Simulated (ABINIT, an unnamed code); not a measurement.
# A GW chain in ABINIT: SrCd2P2 (P-3m1), part 2 of 3

Wanted: ground state, empty states, screening and self-energy for SrCd2P2 (P-3m1).

ABINIT 10.8.3; LDA and many-body steps on it, plane waves. Known limits of the many-body steps: not at the basis limit; screening runs away on this mesh; no spin-orbit coupling; coarse k mesh.

So far. Step 2 (Ground state): The gap is direct, at Γ.

## 3. Bands along the symmetry lines

Level of this step: DFT, LDA, plane waves, norm-conserving pseudopotentials (ABINIT).

Levels along a band path, at the cheap level, show where the edges lie and whether the meshes to come will hold them.

The input, run.abi:

```
acell 3*1.0 Angstrom
rprim 
  4.359522220972 0.000000000007 0.000000000000
  -2.179761110492 3.775456991721 0.000000000000
  0.000000000000 0.000000000000 7.311534070000
ntypat 3
znucl 38 48 15
natom 5
typat 1 2 2 3 3
xred 
  0.000000000000 0.000000000000 0.000000000000
  0.333333333333 0.666666666667 0.634871280000
  0.666666666667 0.333333333333 0.365128720000
  0.666666666667 0.333333333333 0.745674790000
  0.333333333333 0.666666666667 0.254325210000
pp_dirpath "pseudos"
pseudos "Sr.upf, Cd.upf, P.upf"
ecut 47
iscf -2
irdden 1
kptopt 0
nkpt 39
kpt 
  0.00000000 0.00000000 0.00000000
  0.12500000 0.00000000 0.00000000
  0.25000000 0.00000000 0.00000000
  0.37500000 0.00000000 0.00000000
  0.50000000 0.00000000 0.00000000
  0.45833333 0.08333333 0.00000000
  0.41666666 0.16666666 0.00000000
  0.37500000 0.25000000 0.00000000
  0.33333333 0.33333333 0.00000000
  0.25000000 0.25000000 0.00000000
  0.16666666 0.16666666 0.00000000
  0.08333333 0.08333333 0.00000000
  0.00000000 0.00000000 0.00000000
  0.00000000 0.00000000 0.12500000
  0.00000000 0.00000000 0.25000000
  0.00000000 0.00000000 0.37500000
  0.00000000 0.00000000 0.50000000
  0.12500000 0.00000000 0.50000000
  0.25000000 0.00000000 0.50000000
  0.37500000 0.00000000 0.50000000
  0.50000000 0.00000000 0.50000000
  0.45833333 0.08333333 0.50000000
  0.41666666 0.16666666 0.50000000
  0.37500000 0.25000000 0.50000000
  0.33333333 0.33333333 0.50000000
  0.25000000 0.25000000 0.50000000
  0.16666666 0.16666666 0.50000000
  0.08333333 0.08333333 0.50000000
  0.00000000 0.00000000 0.50000000
  0.50000000 0.00000000 0.50000000
  0.50000000 0.00000000 0.37500000
  0.50000000 0.00000000 0.25000000
  0.50000000 0.00000000 0.12500000
  0.50000000 -0.00000000 0.00000000
  0.33333333 0.33333333 0.50000000
  0.33333333 0.33333333 0.37500000
  0.33333333 0.33333333 0.25000000
  0.33333333 0.33333333 0.12500000
  0.33333333 0.33333333 0.00000000
istwfk *1
nband 37
nbdbuf 2
tolwfr 1e-08
nstep 40
prtwf 0
prtvol 0
indata_prefix "in"
outdata_prefix "out"
tmpdata_prefix "tmp"
```

Started as:

```console
$ OMP_NUM_THREADS=1 mpirun -n 8 abinit run.abi > log
```

Numbers of over 12 decimals in the logs are rounded to 6 here.

What it wrote:

```text
.Version 10.8.3 of ABINIT. v10.8.2 released Aug 2026.

 Symmetries : space group P-3 m 1 (#164); Bravais hP (primitive hexag.)
[... echo of the input left out ...]
== DATASET  1 ==================================================================
-   mpi_nproc: 8, omp_nthreads: 1 (-1 if OMP is not activated)

--- !DatasetInfo
iteration_state: {dtset: 1, }
dimensions: {natom: 5, nkpt: 39, mband: 37, nsppol: 1, nspinor: 1, nspden: 1, mpw: 12546, }
cutoff_energies: {ecut:  47.0, pawecutdg:  -1.0, }
electrons: {nelect:   6.00000000E+01, charge:   0.00000000E+00, occopt:   1.00000000E+00, tsmear:   1.00000000E-02, }

 Real(R)+Recip(G) space primitive vectors, cartesian coordinates (Bohr,Bohr^-1):
 R(1)=  8.2383030  0.0000000  0.0000000  G(1)=  0.1213842  0.0700812  0.0000000
 R(2)= -4.1191515  7.1345797  0.0000000  G(2)=  0.0000000  0.1401624  0.0000000
 R(3)=  0.0000000  0.0000000 13.8167970  G(3)=  0.0000000  0.0000000  0.0723757
 Unit cell volume ucvol=  8.1210752E+02 bohr^3
 Angles (23,13,12)=  9.00000000E+01  9.00000000E+01  1.20000000E+02 degrees

 getcut: wavevector=  0.0000  0.0000  0.0000  ngfft=  54  54  90
         ecut(hartree)=     47.000   => boxcut(ratio)=   2.11067

--- Pseudopotential description ------------------------------------------------
- Sr Generated using ONCVPSP code by D. R. Hamann
- 38.00000  10.00000  180309                  znucl, zion, pspdat
12 -1012 2 -1 1812                            pspcod,pspxc,lmax,lloc,mmax
     nproj     2     2     2
  pspatm : epsatm=   12.22067766
         --- l  ekb(1:nproj) -->
             0   10.067142    1.054393
             1    7.520551    1.675795
             2    4.085003    0.971115
 pspatm: atomic psp has been read  and splines computed

- Cd Generated using ONCVPSP code by D. R. Hamann
- 48.00000  20.00000  180309                  znucl, zion, pspdat
12 -1012 2 -1 1336                            pspcod,pspxc,lmax,lloc,mmax
     nproj     2     2     2
  pspatm : epsatm=   23.37058476
         --- l  ekb(1:nproj) -->
[...]
pspatm: atomic psp has been read  and splines computed

- P Generated using ONCVPSP code by D. R. Hamann
- 15.00000   5.00000  180309                  znucl, zion, pspdat
12 -1012 2 -1 1298                            pspcod,pspxc,lmax,lloc,mmax
     nproj     2     2     2
  pspatm : epsatm=    7.03163270
         --- l  ekb(1:nproj) -->
[...]
pspatm: atomic psp has been read  and splines computed

--------------------------------------------------------------------------------

================================================================================
 prteigrs : about to open file out_EIG
 Non-SCF case, kpt    1 (  0.00000  0.00000  0.00000), residuals and eigenvalues=
  4.35E-09  2.56E-09  7.64E-09  4.15E-09  3.95E-09  5.89E-09  3.74E-09  8.48E-09
  2.34E-09  7.63E-09  1.05E-09  1.62E-09  2.06E-09  2.13E-09  4.63E-09  4.67E-09
[...]
4.7872E-01
 Non-SCF case, kpt   39 (  0.33333  0.33333  0.00000), residuals and eigenvalues=
[...]
8.7037E-02  8.7037E-02  1.1451E-01  1.7654E-01  1.7654E-01  1.8605E-01
  3.5619E-01  3.5619E-01  3.5813E-01  3.8955E-01  3.8955E-01  4.2077E-01
  5.0344E-01

--- !ResultsGS
iteration_state: {dtset: 1, }
comment   : Summary of ground state results
lattice_vectors:
- [  8.2383030,   0.0000000,   0.0000000, ]
- [ -4.1191515,   7.1345797,   0.0000000, ]
- [  0.0000000,   0.0000000,  13.8167970, ]
lattice_lengths: [   8.23830,    8.23830,   13.81680, ]
lattice_angles: [ 90.000,  90.000, 120.000, ] # degrees, (23, 13, 12)
lattice_volume:   8.1210752E+02
convergence: {deltae:  0.000E+00, res2:  0.000E+00, residm:  9.993E-09, diffor:  0.000E+00, }
etotal    :  -3.98852365E+02
entropy   :   0.00000000E+00
fermie    :   2.49746082E-01
cartesian_stress_tensor: null
pressure_GPa: null
xred      :
- [  0.0000E+00,   0.0000E+00,   0.0000E+00, Sr]
- [  3.3333E-01,   6.6667E-01,   6.3487E-01, Cd]
- [  6.6667E-01,   3.3333E-01,   3.6513E-01, Cd]
- [  6.6667E-01,   3.3333E-01,   7.4567E-01,  P]
- [  3.3333E-01,   6.6667E-01,   2.5433E-01,  P]
cartesian_forces: null
force_length_stats: {min: null, max: null, mean: null, }

 Integrated electronic density in atomic spheres:
 ------------------------------------------------
 Atom  Sphere_radius  Integrated_density
[...]
================================================================================

 ----iterations are completed or convergence reached----

 Mean square residual over all n,k,spin=   55.239E-10; max=  99.926E-10
 reduced coordinates (array xred) for    5 atoms
[...]
0.666666666667      0.333333333333      0.745674790000
       0.333333333333      0.666666666667      0.254325210000

 cartesian coordinates (angstrom) at end:
    1      0.000000     0.000000     0.000000
    2     -4e-12     2.516971     4.641883
    3      2.179761     1.258486     2.669651
    4      2.179761     1.258486     5.452027
    5     -4e-12     2.516971     1.859507
 length scales=  1.889726125908  1.889726125908  1.889726125908 bohr
              =  1.000000000000  1.000000000000  1.000000000000 angstroms
 prteigrs : about to open file out_EIG
 Eigenvalues (hartree) for nkpt=  39  k points:
 kpt#   1, nband= 37, wtk=  1.00000, kpt=  0.0000  0.0000  0.0000 (reduced coord)
[...]
kpt#   2, nband= 37, wtk=  1.00000, kpt=  0.1250  0.0000  0.0000 (reduced coord)
[...]
kpt#   3, nband= 37, wtk=  1.00000, kpt=  0.2500  0.0000  0.0000 (reduced coord)
[...]
kpt#  38, nband= 37, wtk=  1.00000, kpt=  0.3333  0.3333  0.1250 (reduced coord)
[...]
0.36231    0.39236    0.39236    0.42109    0.47872
 kpt#  39, nband= 37, wtk=  1.00000, kpt=  0.3333  0.3333  0.0000 (reduced coord)
[...]
-0.06624   -0.06624   -0.06234   -0.06016   -0.06016   -0.05342   -0.02878   -0.02878
   0.08704    0.08704    0.11451    0.17654    0.17654    0.18605    0.35619    0.35619
   0.35813    0.38955    0.38955    0.42077    0.50344

== END DATASET(S) ==============================================================
================================================================================

 -outvars: echo values of variables after computation  --------
            nband          37
             nkpt          39
          spgroup         164
 [... the other variables as echoed above ...]

 Calculation completed.
```

Numbers from this step:

```
gap                        : 0.5089 eV
k of the valence top       : 0, 0, 0
k of the conduction bottom : 0, 0, 0
least direct gap           : 0.5089 eV
```

The gap is 0.509 eV, as in the run before at this level.

Electronic bands along the path, in eV, zero at the top of the highest filled band:

```
    point  band 27  band 28  band 29  band 30  band 31  band 32  band 33  band 34
        Γ    -1.14    -0.11     0.00     0.00     0.51     0.72     2.35     2.86
  halfway    -2.38    -1.57    -0.85    -0.79     1.55     1.91     3.33     3.64
        M    -2.49    -2.00    -1.94    -1.29     1.07     2.56     2.85     4.74
  halfway    -2.90    -2.35    -1.88    -1.50     2.20     2.67     2.92     3.90
        K    -3.68    -1.99    -1.99    -1.73     2.90     2.90     2.95     3.80
  halfway    -2.69    -2.03    -1.34    -0.67     1.91     2.50     2.95     3.63
        Γ    -1.14    -0.11     0.00     0.00     0.51     0.72     2.35     2.86
  halfway    -1.02    -1.02    -0.23    -0.23     0.66     1.36     2.69     2.96
        A    -0.73    -0.73    -0.61    -0.61     0.67     1.60     2.96     2.96
  halfway    -1.82    -1.61    -1.31    -0.76     1.70     2.29     2.41     2.99
        L    -2.34    -2.24    -0.95    -0.88     1.36     1.89     1.94     2.72
  halfway    -2.77    -2.22    -1.65    -1.12     1.70     2.46     2.81     2.95
        H    -3.22    -2.43    -1.60    -1.60     2.20     2.20     4.10     4.10
  halfway    -1.97    -1.80    -1.27    -1.24     2.15     2.16     2.94     3.07
        A    -0.73    -0.73    -0.61    -0.61     0.67     1.60     2.96     2.96
jump to L    -2.34    -2.24    -0.95    -0.88     1.36     1.89     1.94     2.72
  halfway    -2.41    -2.14    -1.44    -1.11     1.22     2.04     2.77     3.17
        M    -2.49    -2.00    -1.94    -1.29     1.07     2.56     2.85     4.74
jump to H    -3.22    -2.43    -1.60    -1.60     2.20     2.20     4.10     4.10
  halfway    -3.50    -2.04    -1.80    -1.80     2.53     2.53     3.37     4.01
        K    -3.68    -1.99    -1.99    -1.73     2.90     2.90     2.95     3.80
```

## 4. Empty states on the mesh, 3×3×2 mesh, 333 bands

The sums over transitions need many empty states on a uniform mesh; this step solves for them.

The input, run.abi:

```
acell 3*1.0 Angstrom
rprim 
  4.359522220972 0.000000000007 0.000000000000
  -2.179761110492 3.775456991721 0.000000000000
  0.000000000000 0.000000000000 7.311534070000
ntypat 3
znucl 38 48 15
natom 5
typat 1 2 2 3 3
xred 
  0.000000000000 0.000000000000 0.000000000000
  0.333333333333 0.666666666667 0.634871280000
  0.666666666667 0.333333333333 0.365128720000
  0.666666666667 0.333333333333 0.745674790000
  0.333333333333 0.666666666667 0.254325210000
pp_dirpath "pseudos"
pseudos "Sr.upf, Cd.upf, P.upf"
ecut 47
ngkpt 3 3 2
nshiftk 1
shiftk 0 0 0
kptopt 1
chksymbreak 0
iscf -2
irdden 1
istwfk *1
nband 333
nbdbuf 30
tolwfr 1e-09
nstep 60
prtvol 0
indata_prefix "in"
outdata_prefix "out"
tmpdata_prefix "tmp"
```

Started as:

```console
$ OMP_NUM_THREADS=1 mpirun -n 6 abinit run.abi > log
```

What it wrote:

```text
.Version 10.8.3 of ABINIT. v10.8.2 released Aug 2026.

 Symmetries : space group P-3 m 1 (#164); Bravais hP (primitive hexag.)
[... echo of the input left out ...]
== DATASET  1 ==================================================================
-   mpi_nproc: 6, omp_nthreads: 1 (-1 if OMP is not activated)

--- !DatasetInfo
iteration_state: {dtset: 1, }
dimensions: {natom: 5, nkpt: 6, mband: 333, nsppol: 1, nspinor: 1, nspden: 1, mpw: 12546, }
cutoff_energies: {ecut:  47.0, pawecutdg:  -1.0, }
electrons: {nelect:   6.00000000E+01, charge:   0.00000000E+00, occopt:   1.00000000E+00, tsmear:   1.00000000E-02, }

 Real(R)+Recip(G) space primitive vectors, cartesian coordinates (Bohr,Bohr^-1):
 R(1)=  8.2383030  0.0000000  0.0000000  G(1)=  0.1213842  0.0700812  0.0000000
 R(2)= -4.1191515  7.1345797  0.0000000  G(2)=  0.0000000  0.1401624  0.0000000
 R(3)=  0.0000000  0.0000000 13.8167970  G(3)=  0.0000000  0.0000000  0.0723757
 Unit cell volume ucvol=  8.1210752E+02 bohr^3
 Angles (23,13,12)=  9.00000000E+01  9.00000000E+01  1.20000000E+02 degrees

 getcut: wavevector=  0.0000  0.0000  0.0000  ngfft=  54  54  90
         ecut(hartree)=     47.000   => boxcut(ratio)=   2.11067

--- Pseudopotential description ------------------------------------------------
- Sr Generated using ONCVPSP code by D. R. Hamann
- 38.00000  10.00000  180309                  znucl, zion, pspdat
12 -1012 2 -1 1812                            pspcod,pspxc,lmax,lloc,mmax
     nproj     2     2     2
  pspatm : epsatm=   12.22067766
         --- l  ekb(1:nproj) -->
             0   10.067142    1.054393
             1    7.520551    1.675795
             2    4.085003    0.971115
 pspatm: atomic psp has been read  and splines computed

- Cd Generated using ONCVPSP code by D. R. Hamann
- 48.00000  20.00000  180309                  znucl, zion, pspdat
12 -1012 2 -1 1336                            pspcod,pspxc,lmax,lloc,mmax
     nproj     2     2     2
  pspatm : epsatm=   23.37058476
         --- l  ekb(1:nproj) -->
[...]
pspatm: atomic psp has been read  and splines computed

- P Generated using ONCVPSP code by D. R. Hamann
- 15.00000   5.00000  180309                  znucl, zion, pspdat
12 -1012 2 -1 1298                            pspcod,pspxc,lmax,lloc,mmax
     nproj     2     2     2
  pspatm : epsatm=    7.03163270
         --- l  ekb(1:nproj) -->
[...]
pspatm: atomic psp has been read  and splines computed

--------------------------------------------------------------------------------

================================================================================
 prteigrs : about to open file out_EIG
 Non-SCF case, kpt    1 (  0.00000  0.00000  0.00000), residuals and eigenvalues=
  2.21E-10  2.98E-10  2.13E-10  3.19E-10  1.49E-10  3.37E-10  1.69E-10  4.03E-10
  3.48E-10  4.48E-10  2.21E-10  6.93E-10  5.29E-10  1.64E-10  6.17E-10  7.56E-10
  4.39E-10  9.02E-10  3.84E-10  8.89E-10  4.34E-10  1.45E-10  5.92E-10  7.71E-10
[...]
1.07E-05  4.77E-05  1.13E-05  3.33E-05  9.61E-05
 -3.5116E+00 -3.5115E+00 -2.0843E+00 -2.0841E+00 -2.0836E+00 -2.0836E+00
 -2.0834E+00 -2.0834E+00 -1.0368E+00 -3.8147E-01 -3.7507E-01 -3.7507E-01
 -1.4788E-01 -1.2817E-01 -7.4918E-02 -7.4918E-02 -7.4216E-02 -7.4216E-02
[...]
3.6840E+00  3.6840E+00  3.6869E+00  3.6884E+00  3.6955E+00  3.7019E+00
  3.7179E+00  3.7219E+00  3.7220E+00  3.7249E+00  3.7306E+00  3.7306E+00
[...]
prteigrs : prtvol=0 or 1, do not print more k-points.

--- !ResultsGS
iteration_state: {dtset: 1, }
comment   : Summary of ground state results
lattice_vectors:
- [  8.2383030,   0.0000000,   0.0000000, ]
- [ -4.1191515,   7.1345797,   0.0000000, ]
- [  0.0000000,   0.0000000,  13.8167970, ]
lattice_lengths: [   8.23830,    8.23830,   13.81680, ]
lattice_angles: [ 90.000,  90.000, 120.000, ] # degrees, (23, 13, 12)
lattice_volume:   8.1210752E+02
convergence: {deltae:  0.000E+00, res2:  0.000E+00, residm:  9.970E-10, diffor:  0.000E+00, }
etotal    :  -3.98852365E+02
entropy   :   0.00000000E+00
fermie    :   2.49746082E-01
cartesian_stress_tensor: null
pressure_GPa: null
xred      :
- [  0.0000E+00,   0.0000E+00,   0.0000E+00, Sr]
- [  3.3333E-01,   6.6667E-01,   6.3487E-01, Cd]
- [  6.6667E-01,   3.3333E-01,   3.6513E-01, Cd]
- [  6.6667E-01,   3.3333E-01,   7.4567E-01,  P]
- [  3.3333E-01,   6.6667E-01,   2.5433E-01,  P]
cartesian_forces: null
force_length_stats: {min: null, max: null, mean: null, }

 Integrated electronic density in atomic spheres:
 ------------------------------------------------
 Atom  Sphere_radius  Integrated_density
[...]
================================================================================

 ----iterations are completed or convergence reached----

 Mean square residual over all n,k,spin=   42.296E-11; max=  99.700E-11
 reduced coordinates (array xred) for    5 atoms
[...]
0.666666666667      0.333333333333      0.745674790000
       0.333333333333      0.666666666667      0.254325210000

 cartesian coordinates (angstrom) at end:
    1      0.000000     0.000000     0.000000
    2     -4e-12     2.516971     4.641883
    3      2.179761     1.258486     2.669651
    4      2.179761     1.258486     5.452027
    5     -4e-12     2.516971     1.859507
 length scales=  1.889726125908  1.889726125908  1.889726125908 bohr
              =  1.000000000000  1.000000000000  1.000000000000 angstroms
 prteigrs : about to open file out_EIG
 Eigenvalues (hartree) for nkpt=   6  k points:
 kpt#   1, nband=333, wtk=  0.05556, kpt=  0.0000  0.0000  0.0000 (reduced coord)
[...]
3.61736    3.62027    3.62027    3.62387    3.63691    3.63691    3.68397    3.68397
   3.68695    3.68843    3.69550    3.70186    3.71792    3.72192    3.72200    3.72491
   3.73056    3.73058    3.77042    3.77205    3.77314
 prteigrs : prtvol=0 or 1, do not print more k-points.

== END DATASET(S) ==============================================================
================================================================================

 -outvars: echo values of variables after computation  --------
            nband         333
             nkpt           6
          spgroup         164
 [... the other variables as echoed above ...]

 Calculation completed.
```

This step gave:

- gap: 0.5089 eV
- k of the valence top: 0, 0, 0
- k of the conduction bottom: 0, 0, 0
- least direct gap: 0.5089 eV
- k points computed: 6
- lowest point of the top converged band, above the valence top: 88.0857 eV

On this mesh the gap is 0.509 eV.

(Part 2 of 3 ends here.)

[Paths, hosts, dates, memory and timing lines, banners, echoed tables and standing remarks are left out of the program output.]

[Logs are printed without paths, hosts, clocks, repeated set-up lines and the standing remarks that a program may print on its own settings, such as how far it seeks lower states.]

[Runs of the session that timed out or met a known fault of the program may be left out.]

[Hosts, paths, dates, database ids (printed as entryN), source tags and the programs' standing remarks are cut or masked in the printed files.]

[G0W0 gaps are taken among the corrected bands and points alone; a level outside them can change the order at an edge.]

[Where the unnamed code stands beside ABINIT at settings called matched, ABINIT's density can come from a denser mesh and the files from another edition; pairs whose starting gaps differed by over 0.03 eV were left out, so agreement reads better than it is.]
